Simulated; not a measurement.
The system is GdTiGe, space group I4/mmm.

```cif
data_structure
_symmetry_space_group_name_H-M 'P 1'
_symmetry_Int_Tables_number 1
_cell_length_a 8.2443
_cell_length_b 8.2443
_cell_length_c 8.2443
_cell_angle_alpha 151.455
_cell_angle_beta 151.455
_cell_angle_gamma 40.810
_cell_volume 127.68
loop_
_atom_site_label
_atom_site_type_symbol
_atom_site_fract_x
_atom_site_fract_y
_atom_site_fract_z
_atom_site_occupancy
Gd1 Gd 0.32510 0.32510 0.00000 1
Gd2 Gd 0.67490 0.67490 0.00000 1
Ti3 Ti 0.50000 0.00000 0.50000 1
Ti4 Ti 0.00000 0.50000 0.50000 1
Ge5 Ge 0.12680 0.12680 0.00000 1
Ge6 Ge 0.87320 0.87320 0.00000 1
```

Method: PBEsol with U = 3.6 eV on Gd f; plane-wave spin-polarised DFT, collinear, default PAW files, self-consistent single point. Run with cutoff 420 eV, 16×16×16 k-mesh, Fermi-Dirac occupations, smearing width 0.1 eV, search for lower states off, initial order ferro ++, supercell matrix ([1, 0, 0], [0, 1, 0], [0, 0, 1]), start orbitals atoms, PAW set soft 2, starting moments 7 7 0 0 0 0 μB. The run is spin-polarised. Functional: PBEsol with U = 3.6 eV on Gd f. The cell is a database entry; whether it is the phase that this substance takes at low temperature was not checked, so the results belong to this structure alone. The program's own search for lower states was off in the run that this rests on. The 4f shell is half filled, so it carries no orbital moment to first order.

Q: Give the site moment at this level of theory.

By Hund's rule a half-filled 4f shell holds seven parallel spins, so Gd carries about 7 μB. The site moments add up to 15.77 μB, near the cell's 17.17 μB; the rest lies between the atoms. Symmetry leaves 3 kinds of site among the 6 atoms, and equivalent atoms carry values of equal size. Of the site moment by atom, the largest in size is 7.24 μB, on Gd1.

Site moment by atom:

```tsv
atom	site moment (μB)
Gd1	7.24
Gd2	7.24
Ti3	0.69
Ti4	0.69
Ge5	-0.04
Ge6	-0.04
```

Run time: 3.8 min on 4 threads of Arm Neoverse V1, shared host (SCF, PBEsol+U, spin-polarised, GdTiGe, 6 atoms, k-mesh 16×16×16, cutoff 420 eV).

[Logs and program files are shortened in this print: banners, set-up blocks, solver, clock and traceback lines can be left out without a mark of their own.]

[Logs are printed without paths, hosts, clocks, repeated set-up lines and the standing remarks that a program may print on its own settings, such as how far it seeks lower states.]

[Hosts, paths, dates, database ids (printed as entryN), source tags and the programs' standing remarks are cut or masked in the printed files.]

[Where a cell is said to come from a database of computed structures, the database is the Materials Project.]
